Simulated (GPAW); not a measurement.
# SnO (Romarchite): a GW run with a negative gap

Aim: the G0W0 gap of SnO (Romarchite).

Method: LDA and many-body steps on it, plane waves, in GPAW 26.7.0.

Report form: the programs' logs are mostly left out.

### Step 1. The starting structure

It takes space group P4/nmm (No. 129, tetragonal). The conventional cell has a = 3.799 Å, b = 3.799 Å, c = 4.841 Å, α = 90.00°, β = 90.00°, γ = 90.00°. Nearest to Sn lie 4 O at 2.22 Å. O has 4 Sn at 2.22 Å nearest. Farther neighbours and most contacts between anions are not listed.

Structure file:

```cif
data_structure
_symmetry_space_group_name_H-M 'P 1'
_symmetry_Int_Tables_number 1
_cell_length_a 3.7986
_cell_length_b 3.7986
_cell_length_c 4.8408
_cell_angle_alpha 90.000
_cell_angle_beta 90.000
_cell_angle_gamma 90.000
_cell_volume 69.85
loop_
_atom_site_label
_atom_site_type_symbol
_atom_site_fract_x
_atom_site_fract_y
_atom_site_fract_z
_atom_site_occupancy
Sn1 Sn 0.50000 0.00000 0.23690 1
Sn2 Sn 0.00000 0.50000 0.76310 1
O3 O 0.00000 0.00000 0.00000 1
O4 O 0.50000 0.50000 0.00000 1
```

The cell and positions come from the Crystallography Open Database and are kept as given unless a step says otherwise.

### Step 2. Ground state

This step: GPAW 26.7.0; DFT, LDA, plane waves, PAW.

The ground-state density comes first.

File run.py:

```python
import json
import numpy as np
from gpaw.mpi import world
from ase import Atoms
from gpaw import GPAW, PW, FermiDirac

atoms = Atoms(['Sn', 'Sn', 'O', 'O'],
    cell=[[3.7986000000, 0.0000000000, 0.0000000000],
      [0.0000000000, 3.7986000000, 0.0000000000],
      [0.0000000000, 0.0000000000, 4.8408000000]],
    scaled_positions=[[0.5000000000, 0.0000000000, 0.2369000000],
      [0.0000000000, 0.5000000000, 0.7631000000],
      [0.0000000000, 0.0000000000, 0.0000000000],
      [0.5000000000, 0.5000000000, 0.0000000000]],
    pbc=(True, True, True))
calc = GPAW(mode=PW(600),
    xc='LDA',
    kpts={'size': (6, 6, 6), 'gamma': True},
    occupations=FermiDirac(0.001),
    nbands=-8,
    convergence={'density': 1e-6, 'bands': -3},
    maxiter=100,
    txt='gs.txt')
atoms.calc = calc
res = {'energy': atoms.get_potential_energy()}
kpts = calc.get_ibz_k_points()
res['kpts'] = kpts
res['eigenvalues'] = [calc.get_eigenvalues(kpt=k) for k in range(len(kpts))]
res['n_electrons'] = calc.get_number_of_electrons()
calc.write('gs.gpw')

if world.rank == 0:
    with open('result.json', 'w') as f:
        json.dump(res, f, default=lambda x: x.tolist())
```

Run with:

```sh
mpirun -n 4 gpaw python run.py
```

Elapsed: 18 s, on 4 MPI ranks of Arm Neoverse V1, shared host; peak memory 0.74 GiB; 70 s of CPU time.

Numbers from this step:

| Property | Result |
| --- | --- |
| total energy | -26.54 eV |
| gap | 0.1472 eV |
| k of the valence top | 0, 0, 0 |
| k of the conduction bottom | 0.5, 0.5, 0 |
| least direct gap | 1.965 eV |

The gap is indirect, with the least direct gap 1.82 eV higher.

### Step 3. Bands along the symmetry lines

Levels along a band path, at the cheap level, show where the edges lie and whether the meshes to come will hold them.

File run.py:

```python
import json
import numpy as np
from gpaw.mpi import world
from gpaw import GPAW
from gpaw.spinorbit import soc_eigenstates

path = [[0.000000, 0.000000, 0.000000],
    [0.000000, 0.062500, 0.000000],
    [0.000000, 0.125000, 0.000000],
    [0.000000, 0.187500, 0.000000],
    [0.000000, 0.250000, 0.000000],
    [0.000000, 0.312500, 0.000000],
    [0.000000, 0.375000, 0.000000],
    [0.000000, 0.437500, 0.000000],
    [0.000000, 0.500000, 0.000000],
    [0.062500, 0.500000, 0.000000],
    [0.125000, 0.500000, 0.000000],
    [0.187500, 0.500000, 0.000000],
    [0.250000, 0.500000, 0.000000],
    [0.312500, 0.500000, 0.000000],
    [0.375000, 0.500000, 0.000000],
    [0.437500, 0.500000, 0.000000],
    [0.500000, 0.500000, 0.000000],
    [0.437500, 0.437500, 0.000000],
    [0.375000, 0.375000, 0.000000],
    [0.312500, 0.312500, 0.000000],
    [0.250000, 0.250000, 0.000000],
    [0.187500, 0.187500, 0.000000],
    [0.125000, 0.125000, 0.000000],
    [0.062500, 0.062500, 0.000000],
    [0.000000, 0.000000, 0.000000],
    [0.000000, 0.000000, 0.062500],
    [0.000000, 0.000000, 0.125000],
    [0.000000, 0.000000, 0.187500],
    [0.000000, 0.000000, 0.250000],
    [0.000000, 0.000000, 0.312500],
    [0.000000, 0.000000, 0.375000],
    [0.000000, 0.000000, 0.437500],
    [0.000000, 0.000000, 0.500000],
    [0.000000, 0.062500, 0.500000],
    [0.000000, 0.125000, 0.500000],
    [0.000000, 0.187500, 0.500000],
    [0.000000, 0.250000, 0.500000],
    [0.000000, 0.312500, 0.500000],
    [0.000000, 0.375000, 0.500000],
    [0.000000, 0.437500, 0.500000],
    [0.000000, 0.500000, 0.500000],
    [0.062500, 0.500000, 0.500000],
    [0.125000, 0.500000, 0.500000],
    [0.187500, 0.500000, 0.500000],
    [0.250000, 0.500000, 0.500000],
    [0.312500, 0.500000, 0.500000],
    [0.375000, 0.500000, 0.500000],
    [0.437500, 0.500000, 0.500000],
    [0.500000, 0.500000, 0.500000],
    [0.437500, 0.437500, 0.500000],
    [0.375000, 0.375000, 0.500000],
    [0.312500, 0.312500, 0.500000],
    [0.250000, 0.250000, 0.500000],
    [0.187500, 0.187500, 0.500000],
    [0.125000, 0.125000, 0.500000],
    [0.062500, 0.062500, 0.500000],
    [0.000000, 0.000000, 0.500000],
    [0.000000, 0.500000, 0.000000],
    [0.000000, 0.500000, 0.062500],
    [0.000000, 0.500000, 0.125000],
    [0.000000, 0.500000, 0.187500],
    [0.000000, 0.500000, 0.250000],
    [0.000000, 0.500000, 0.312500],
    [0.000000, 0.500000, 0.375000],
    [0.000000, 0.500000, 0.437500],
    [0.000000, 0.500000, 0.500000],
    [0.500000, 0.500000, 0.000000],
    [0.500000, 0.500000, 0.062500],
    [0.500000, 0.500000, 0.125000],
    [0.500000, 0.500000, 0.187500],
    [0.500000, 0.500000, 0.250000],
    [0.500000, 0.500000, 0.312500],
    [0.500000, 0.500000, 0.375000],
    [0.500000, 0.500000, 0.437500],
    [0.500000, 0.500000, 0.500000]]
calc = GPAW('gs.gpw').fixed_density(kpts=path,
    symmetry='off',
    nbands=30,
    convergence={'bands': 26},
    txt='bands.txt')
res = {}
kpts = calc.get_ibz_k_points()
res['kpts'] = kpts
res['eigenvalues'] = [calc.get_eigenvalues(kpt=k) for k in range(len(kpts))]
res['n_electrons'] = calc.get_number_of_electrons()
res['soc'] = soc_eigenstates(calc).eigenvalues()

if world.rank == 0:
    with open('result.json', 'w') as f:
        json.dump(res, f, default=lambda x: x.tolist())
```

Run with:

```sh
mpirun -n 4 gpaw python run.py
```

It took 21 s on 4 MPI ranks; peak memory 0.86 GiB; 83 s of CPU time.

This step gave:

```yaml
gap: 0.1283 eV
k_of_the_valence_top: 0.0625, 0.0625, 0
k_of_the_conduction_bottom: 0.5, 0.5, 0
least_direct_gap: 1.973 eV
```

The gap is 0.128 eV, −0.019 eV from the run before at this level.

### Step 4. G0W0

G0W0 replaces the xc potential by the self-energy, built once from these orbitals. Only a window of levels is corrected, while the sums run over the empty bands that the input names.

This step: G0W0 on LDA, plane waves, PAW.

File run.py:

```python
import json
import numpy as np
from gpaw.mpi import world
from gpaw.response.g0w0 import G0W0

gw = G0W0('full.gpw',
    filename='gw',
    kpts=[0, 4],
    bands=(18, 22),
    ecut=78,
    nbands=109,
    integrate_gamma='WS',
    ppa=True)
gw.calculate()
res = {mode: {k: v for k, v in r.items() if k != 'sigma_eskwn'}
       for mode, r in gw.all_results.items()}

if world.rank == 0:
    with open('result.json', 'w') as f:
        json.dump(res, f, default=lambda x: x.tolist())
```

Run with:

```sh
mpirun -n 4 gpaw python run.py
```

Elapsed: 13 s, on 4 MPI ranks; peak memory 1.1 GiB; 50 s of CPU time.

The G0W0 gap on the mesh is -0.031 eV.

### Step 5. The gaps

| run | starting gap (eV) | gap (eV) |
| --- | --- | --- |
| G0W0 | 0.147 | -0.031 |

### Step 6. What came out

```
outcome  : negative gap, no value to quote
settings : 2×2×2 mesh, 109 bands, screening to 78 eV
```

In words: The lowest empty level came out 0.03 eV under the highest filled one. A one-shot correction keeps the start's filling, so a negative gap says that the order of the edge states has changed or that the run is at fault; it is no gap of the crystal. No run here shows the cause. These stock PAW sets were not made for GW. In the G0W0 run levels were corrected at 2 k points alone, so a gap called «on the mesh» is the least over those, and an edge elsewhere would be missed. The 2×2×2 mesh is coarse for this cell, which bears on the long-range parts of exchange and screening. Mesh or cutoff lie under what a gap needs, so these runs test behaviour and cost; their gaps are not to be quoted. The many-body steps are scalar-relativistic: spin-orbit coupling is not in them.

[Paths, hosts, dates, memory and timing lines, banners, echoed tables and standing remarks are left out of the program output.]

[Logs are printed without paths, hosts, clocks, repeated set-up lines and the standing remarks that a program may print on its own settings, such as how far it seeks lower states.]

[Runs of the session that timed out or met a known fault of the program may be left out.]

[Hosts, paths, dates, database ids (printed as entryN), source tags and the programs' standing remarks are cut or masked in the printed files.]
